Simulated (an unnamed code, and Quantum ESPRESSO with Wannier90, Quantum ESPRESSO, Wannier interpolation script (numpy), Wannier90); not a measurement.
## Do two codes agree on the Hall response of ZrH?

The same cell of ZrH goes through two programs. Which numbers are robust?

Calculated with the unnamed code, and Quantum ESPRESSO with Wannier90; PBE, plane waves, spinors with spin–orbit coupling; Wannier interpolation.

Report form: the programs' logs are mostly left out.

## 1. The structure

Symmetry: I-4m2, No. 119, tetragonal system. Conventional cell: a = 3.288 Å, b = 3.288 Å, c = 5.009 Å, α = 90.00°, β = 90.00°, γ = 90.00°. Zr has 4 H at 2.07 Å nearest. H has 4 Zr at 2.07 Å nearest. Farther neighbours are not listed.

As a file:

```cif
data_structure
_symmetry_space_group_name_H-M 'I-4m2'
_symmetry_Int_Tables_number 119
_cell_length_a 3.2878
_cell_length_b 3.2878
_cell_length_c 5.0088
_cell_angle_alpha 90.000
_cell_angle_beta 90.000
_cell_angle_gamma 90.000
_cell_volume 54.14
loop_
_atom_site_label
_atom_site_type_symbol
_atom_site_symmetry_multiplicity
_atom_site_Wyckoff_symbol
_atom_site_fract_x
_atom_site_fract_y
_atom_site_fract_z
_atom_site_occupancy
Zr1 Zr 2 a 0.00000 0.00000 0.00000 1
H1 H 2 c 0.00000 0.50000 0.25000 1
```

The cell is taken from the Materials Project. The cell comes from a database of computed structures and need not be a phase that has been made.

## 2. The state with spin–orbit coupling, the unnamed code

A spin Hall current needs spin–orbit coupling here, so the states are spinors from the start. The run fixes the density and the energy scale for the windows of the Wannier step. A path through the zone is solved too, as a test for the model.

File input.yaml:

```yaml
crystal:
  lattice:
    - [-1.643908, 1.643908, 2.504399]
    - [1.643908, -1.643908, 2.504399]
    - [1.643908, 1.643908, -2.504399]
  atoms:
    - { symbol: Zr, position: [0.0, 0.0, 0.0] }
    - { symbol: H, position: [0.75, 0.25, 0.5] }
kpoints:
  mp_grid: { grid: [9, 9, 9] }
  band_path:
    path:
      - [0.0, 0.0, 0.0]
      - [0.0, 0.0, 0.5]
      - [0.25, 0.25, 0.25]
      - [0.0, 0.5, 0.0]
      - [0.0, 0.0, 0.0]
      - [0.5, 0.5, -0.5]
    npoints: 15
scf:
  occupations: { method: fermi_dirac, width: 0.05 }
  n_extra_bands: 17
  max_iter: 120
  lower_state_search: "off"
hamiltonian:
  xc: pbe
  pseudopotentials: { kind: paw_fr, paw: { folder: soft_1 } }
magnetization:
  noncollinear: true
  spin_orbit: true
output:
  write_bands: true
  eigenvalues: true
checkpoint:
  write: ck
```

Started as:

```sh
$ dft run input.yaml --threads 4 --pin off --max-ram 9216MiB --backend cpu --events-out ev --progress --plain --runs-dir out
```

Run time: 4 s. Hardware: 4 threads of Arm Neoverse V2, shared host; peak memory 0.43 GiB.

This step gave:

* Fermi energy: 12.04 eV

The run, held to time reversal, converged; its Fermi energy lies at 12.04 eV on this program's zero.

## 3. Wannier functions

The dense sums are done on a tight-binding model made from this coarse mesh. The frozen window covers the Fermi energy, where the model has to be best; the outer window reaches high to give the trial orbitals states to project on.

Trial orbitals: Zr 5s, Zr 5p, Zr 4d and H 1s (20 spinor functions). The windows are counted from the Fermi energy of the run before: outer to 43.8 eV above it, frozen to 3.0 eV.

input.yaml, the sections that differ from step 2:

```yaml
kpoints:
  mp_grid: { grid: [9, 9, 9] }
checkpoint:
  read: ck
output:
  wannier:
    kmesh: [6, 6, 6]
    projections:
      - { species: Zr, l: s, shell: 5 }
      - { species: Zr, l: p, shell: 5 }
      - { species: Zr, l: d, shell: 4 }
      - { species: H, l: s, shell: 1 }
    seedname: w
    disentanglement: { window: [4.06, 55.84], frozen_window: [4.06, 15.04] }
# crystal, scf, hamiltonian, magnetization: as in step 2
```

The job ended after 14 s (4 threads; peak memory 0.78 GiB; 42 s of CPU time).

The run warns that some states missed the solver's threshold; the test on the path below shows whether that reached the model.

The run wrote the overlaps, projections and energies for the next step.

## 4. Interpolation on dense meshes

Now the model is summed over the zone. Several meshes show the convergence; the finer ones use the symmetry of the state to skip equivalent points.

A script picks the subspace from the projections, lowers the spread by a short descent, and takes spin and orbital operators from the orthonormalised projections. Pairs of states closer than 0.02 eV are damped in the spin and orbital sums (the key broadening serves the optics alone). Meshes are rounded to multiples of the Wannier mesh, and the results are averaged over the point group, which imposes its zeros and equalities. The tops of the windows are set anew from the energies on the Wannier mesh. The key l_leaves_out drops the listed p shells from the orbital operator. 

File berry.in:

```
seed = w
model = projections
fermi_energy = 12.04039
temperature = 300
threads = 4
electrons = 5
meshes = 36 36 36  78 78 78  120 120 120
reduce_mesh = true
outer_window = 4.06 55.20
frozen_window = 4.06 15.04
subspace_iterations = 15
spread_steps = 150
start = atomic
l_leaves_out = 2  # p shells of the metals
broadening = 0.2
plane = -0.5 -0.5 -0.0  1 0 0  0 1 0
plane_points = 61
node_window = 0.2
node_mesh = 14
bands_file = bands.tsv
path = 0 0 0  -0 0 0.5  0.25 0.25 0.25  0 0.5 -0  0 0 0  0.5 0.5 -0.5
check_window = 1.5
```

Started as:

```sh
$ python berry.py berry.in
```

It took 66 s on 4 threads; peak memory 0.73 GiB.

Counting electrons on the dense mesh moves the Fermi energy by -21 meV from the typed one; the mesh and smearing of the self-consistent run and the miss of the model all enter. All sums of the script use the moved value.

The model follows the run's bands within 1.5 eV of the Fermi energy to 9.2 meV r.m.s. and 62 meV at worst, inside the 50 and 400 meV that were set as limits.

On the meshes from coarse to fine the spin Hall component z:xy at 300 K reads -69, -68 and -67 (hbar/e) S/cm. The last step changes it by about 2 %, so at the Fermi energy the sum has settled for this model.

T = 300 K, mesh [120, 120, 120]. The spin Hall conductivity by shift of the Fermi energy, zero at the neutral filling; values in (hbar/e) S/cm:

```csv
shift of the Fermi energy (eV),z:xy,x:yz,y:zx
-1.50,58.8,58.6,61.1
-1.35,61.6,72,52.4
-1.20,55.2,80.3,48.7
-1.05,38.3,88.8,46.6
-0.95,28.4,98.7,41.5
-0.80,108,106,23
-0.65,-8.8,41.9,37.4
-0.50,-93.9,-78.4,11.6
-0.35,-125,-124,-65.6
-0.20,-121,-120,-114
-0.05,-77.2,-119,-107
0.00,-67.2,-121,-105
0.05,-63.7,-122,-108
0.20,-73.8,-149,-133
0.35,-120,-244,-267
0.50,-346,-352,-370
0.65,-508,-410,-435
0.80,-585,-427,-456
0.95,-548,-551,-612
1.05,-489,-538,-596
1.20,-414,-241,-296
1.35,-333,-131,-204
1.50,-78.9,-96,-159
```

## 5. The state with spin–orbit coupling, Quantum ESPRESSO

The second program starts from the same cell.

File scf.in:

```
&control
  calculation = 'scf', prefix = 'w', outdir = './tmp', pseudo_dir = './pseudo'
/
&system
  ibrav = 0, nat = 2, ntyp = 2
  ecutwfc = 61
  occupations = 'smearing', smearing = 'fd', degauss = 0.003675
  nbnd = 31
  noncolin = .true., lspinorb = .true.
/
&electrons
  conv_thr = 1e-09, mixing_beta = 0.4, mixing_mode = 'plain', electron_maxstep = 100
/
CELL_PARAMETERS angstrom
 -1.64390800 1.64390800 2.50439900
 1.64390800 -1.64390800 2.50439900
 1.64390800 1.64390800 -2.50439900
ATOMIC_SPECIES
 Zr 1.0 Zr.upf
 H 1.0 H.upf
ATOMIC_POSITIONS crystal
 Zr 0.00000000 0.00000000 0.00000000
 H 0.75000000 0.25000000 0.50000000
K_POINTS automatic
 9 9 9 0 0 0
```

Started as:

```sh
$ OMP_NUM_THREADS=1 mpirun -n 4 pw.x -nk 4 -in scf.in > scf.out
```

Numbers from this step:

* Fermi energy: 12.17 eV

The run, held to time reversal, converged; its Fermi energy lies at 12.17 eV on this program's zero.

## 6. States on the Wannier mesh

This interface needs every point of a uniform mesh, without symmetry, and many empty states for the outer window.

File nscf.in:

```
&control
  calculation = 'nscf', prefix = 'w', outdir = './tmp', pseudo_dir = './pseudo', verbosity = 'low'
/
&system
  ibrav = 0, nat = 2, ntyp = 2
  ecutwfc = 61
  occupations = 'smearing', smearing = 'fd', degauss = 0.003675
  nbnd = 50
  noncolin = .true., lspinorb = .true.
  nosym = .true., noinv = .true.
/
&electrons
  conv_thr = 1e-09, mixing_beta = 0.4, mixing_mode = 'plain', electron_maxstep = 100, diago_full_acc = .true.
/
CELL_PARAMETERS angstrom
 -1.64390800 1.64390800 2.50439900
 1.64390800 -1.64390800 2.50439900
 1.64390800 1.64390800 -2.50439900
ATOMIC_SPECIES
 Zr 1.0 Zr.upf
 H 1.0 H.upf
ATOMIC_POSITIONS crystal
 Zr 0.00000000 0.00000000 0.00000000
 H 0.75000000 0.25000000 0.50000000
K_POINTS crystal
216
 0.0000000000 0.0000000000 0.0000000000 0.00462963
 0.0000000000 0.0000000000 0.1666666667 0.00462963
 0.0000000000 0.0000000000 0.3333333333 0.00462963
 ... (the rest of the uniform mesh)
```

Started as:

```sh
$ OMP_NUM_THREADS=1 mpirun -n 4 pw.x -nk 4 -in nscf.in > nscf.out
```

## 7. Overlaps, projections and spin matrices

Overlaps between neighbouring points give spreads and the position operator; the spin matrices serve the spin current.

File pw2wan.in:

```
&inputpp
  outdir = './tmp', prefix = 'w', seedname = 'w'
  write_mmn = .true., write_amn = .true., write_spn = .true., spn_formatted = .true.
/
```

Started as:

```sh
$ OMP_NUM_THREADS=1 mpirun -n 4 pw2wannier90.x -in pw2wan.in > pw2wannier90.out
```

## 8. Wannier90

Wannier90 first disentangles the subspace, then fixes the gauge.

File w.win:

```
num_wann = 20
num_bands = 42
exclude_bands = 1-8
dis_win_max = 43.36
dis_froz_max = 15.17
dis_num_iter = 200
dis_conv_tol = 1e-7
dis_mix_ratio = 0.8
num_iter = 200
conv_tol = 1e-6
conv_window = 4
num_print_cycles = 50
guiding_centres = true
spinors = true
spn_formatted = true
write_u_matrices = true
begin projections
f=0.000000,0.000000,0.000000:s;p;d
f=0.750000,0.250000,0.500000:s
end projections
begin unit_cell_cart
ang
 -1.64390800 1.64390800 2.50439900
 1.64390800 -1.64390800 2.50439900
 1.64390800 1.64390800 -2.50439900
end unit_cell_cart
begin atoms_frac
Zr 0.00000000 0.00000000 0.00000000
H 0.75000000 0.25000000 0.50000000
end atoms_frac
mp_grid = 6 6 6
begin kpoints
 0.0000000000 0.0000000000 0.0000000000
 0.0000000000 0.0000000000 0.1666666667
 0.0000000000 0.0000000000 0.3333333333
 ... (the rest of the uniform mesh)
end kpoints
```

Started as:

```sh
$ OMP_NUM_THREADS=1 mpirun -n 4 wannier90.x w > wannier90.out
```

Read from the output:

```
gauge-invariant spread : 22.22 Å²
diagonal spread        : 0.009567 Å²
off-diagonal spread    : 4.660 Å²
total spread           : 26.89 Å²
```

Interpolated by postw90 (geninterp) along a path through the zone, the model misses the run's bands near the Fermi energy by 5.5 meV r.m.s. (28 meV at most).

## 9. Sums over the zone

The same sums are made on Wannier90's model.

A script takes Wannier90's subspace and gauge as they are, with no iterations of its own, and reads the exact spin matrices. Pairs of states closer than 0.02 eV are damped in the spin and orbital sums (the key broadening serves the optics alone). Meshes are rounded to multiples of the Wannier mesh, and the results are averaged over the point group, which imposes its zeros and equalities. The key l_leaves_out drops the listed p shells from the orbital operator. 

File berry.in:

```
seed = w
model = wannier90
reduce_mesh = true
fermi_energy = 12.16952
temperature = 300
threads = 4
electrons = 5
meshes = 36 36 36  78 78 78  120 120 120
outer_window = 4.13 43.36
frozen_window = 4.13 15.17
l_leaves_out = 2  # p shells of the metals
broadening = 0.1
plane = -0.5 -0.0 -0.5  1 0 0  0 0 1
plane_points = 61
node_window = 0.2
node_mesh = 14
```

Started as:

```sh
$ python berry.py berry.in
```

Wall time 52 s (4 threads); peak memory 0.34 GiB; 3.1 min of CPU time.

The model follows the run's bands within 1.5 eV of the Fermi energy to 5.5 meV r.m.s. and 28 meV at worst, inside the 50 and 400 meV that were set as limits.

On the meshes from coarse to fine the spin Hall component z:xy at 300 K reads -56, -56 and -56 (hbar/e) S/cm. The last step changes it by under 1 %, so at the Fermi energy the sum has settled for this model.

## 10. Side by side

Potentials: PAW in the unnamed code, norm-conserving in Quantum ESPRESSO. Cutoffs 420 and 829.9 eV, self-consistent meshes 9×9×9 and 9×9×9, smearing 0.05 and 0.05 eV.

```csv
quantity,unnamed code,Quantum ESPRESSO
spin Hall conductivity ((hbar/e) S/cm),-67,-56
"miss along the path near the Fermi energy, r.m.s. (eV)",0.009179,0.0055
```

The runs together, line z:xy. The spin Hall conductivity, z:xy by shift of the Fermi energy, zero at the neutral filling; values in (hbar/e) S/cm:

```csv
shift of the Fermi energy (eV),unnamed code,Quantum ESPRESSO
-1.50,58.8,74.1
-1.35,61.6,86.5
-1.20,55.2,89.5
-1.05,38.3,84.1
-0.95,28.4,94.1
-0.80,108,104
-0.65,-8.8,-33.7
-0.50,-93.9,-112
-0.35,-125,-141
-0.20,-121,-111
-0.05,-77.2,-64.3
0.00,-67.2,-56.2
0.05,-63.7,-54.4
0.20,-73.8,-65.6
0.35,-120,-124
0.50,-346,-344
0.65,-508,-499
0.80,-585,-601
0.95,-548,-564
1.05,-489,-487
1.20,-414,-389
1.35,-333,-321
1.50,-78.9,-78.3
```

## 11. By hand

The volume an atom is 13.54 Å³, and its cube root, d = 2.38 Å, serves as a length scale. One conductance quantum over that length gives (e²/h)/d = 3.874×10⁻⁵ S / 2.38×10⁻⁸ cm = 1628 S/cm. The computed -56 (ħ/e) × S/cm is -0.03 of that. For a sample with a resistivity of 50 μΩ cm (σ = 2×10⁴ S/cm, a value assumed for the example) the spin Hall angle, θ = (2e/ħ) σ_s/σ, would be 2 × -56/20000 = -0.56 %; authors who leave out the factor 2 quote half of that.

## 12. What came out

```json
{"spin Hall conductivity, the unnamed code": "-67 (hbar/e) S/cm", "spin Hall conductivity, Quantum ESPRESSO": "-56 (hbar/e) S/cm"}
```

**Reading.** The spin Hall conductivities, -67 and -56, differ by 16 % of the larger, more than the last mesh step of either sum. The cause can lie in the models or in the self-consistent states themselves; these runs don't tell which. Over the scan the two curves (z:xy) lie furthest apart at a shift of -0.90 eV (48.3 against 118), which is 11 % of the larger curve's peak. Both models are summed by one script on like meshes, so this tests the states and the Wannier functions, not the sum. The spin operators differ too: projected for the unnamed code, exact for Quantum ESPRESSO. postw90, at 0 K, on coarse meshes and at the typed Fermi energy, gives a spin Hall component z:xy of -52.8 on 30×30×30; sums at 0 K on such meshes scatter, so these are rough checks. Only the intrinsic part is computed; wherever there are carriers, scattering adds side-jump and skew parts of either sign. The cell comes from a database of computed structures and need not be a phase that has been made.

[Logs and program files are shortened in this print: banners, set-up blocks, solver, clock and traceback lines can be left out without a mark of their own.]

[Logs are printed without paths, hosts, clocks, repeated set-up lines and the standing remarks that a program may print on its own settings, such as how far it seeks lower states.]

[Hosts, paths, dates, database ids (printed as entryN), source tags and the programs' standing remarks are cut or masked in the printed files.]

[Where a cell is said to come from a database of computed structures, the database is the Materials Project.]

[Lattice constants of own cells that a recipe calls measured were typed without a cited source.]

[This study's Quantum ESPRESSO runs used version 7.5.]
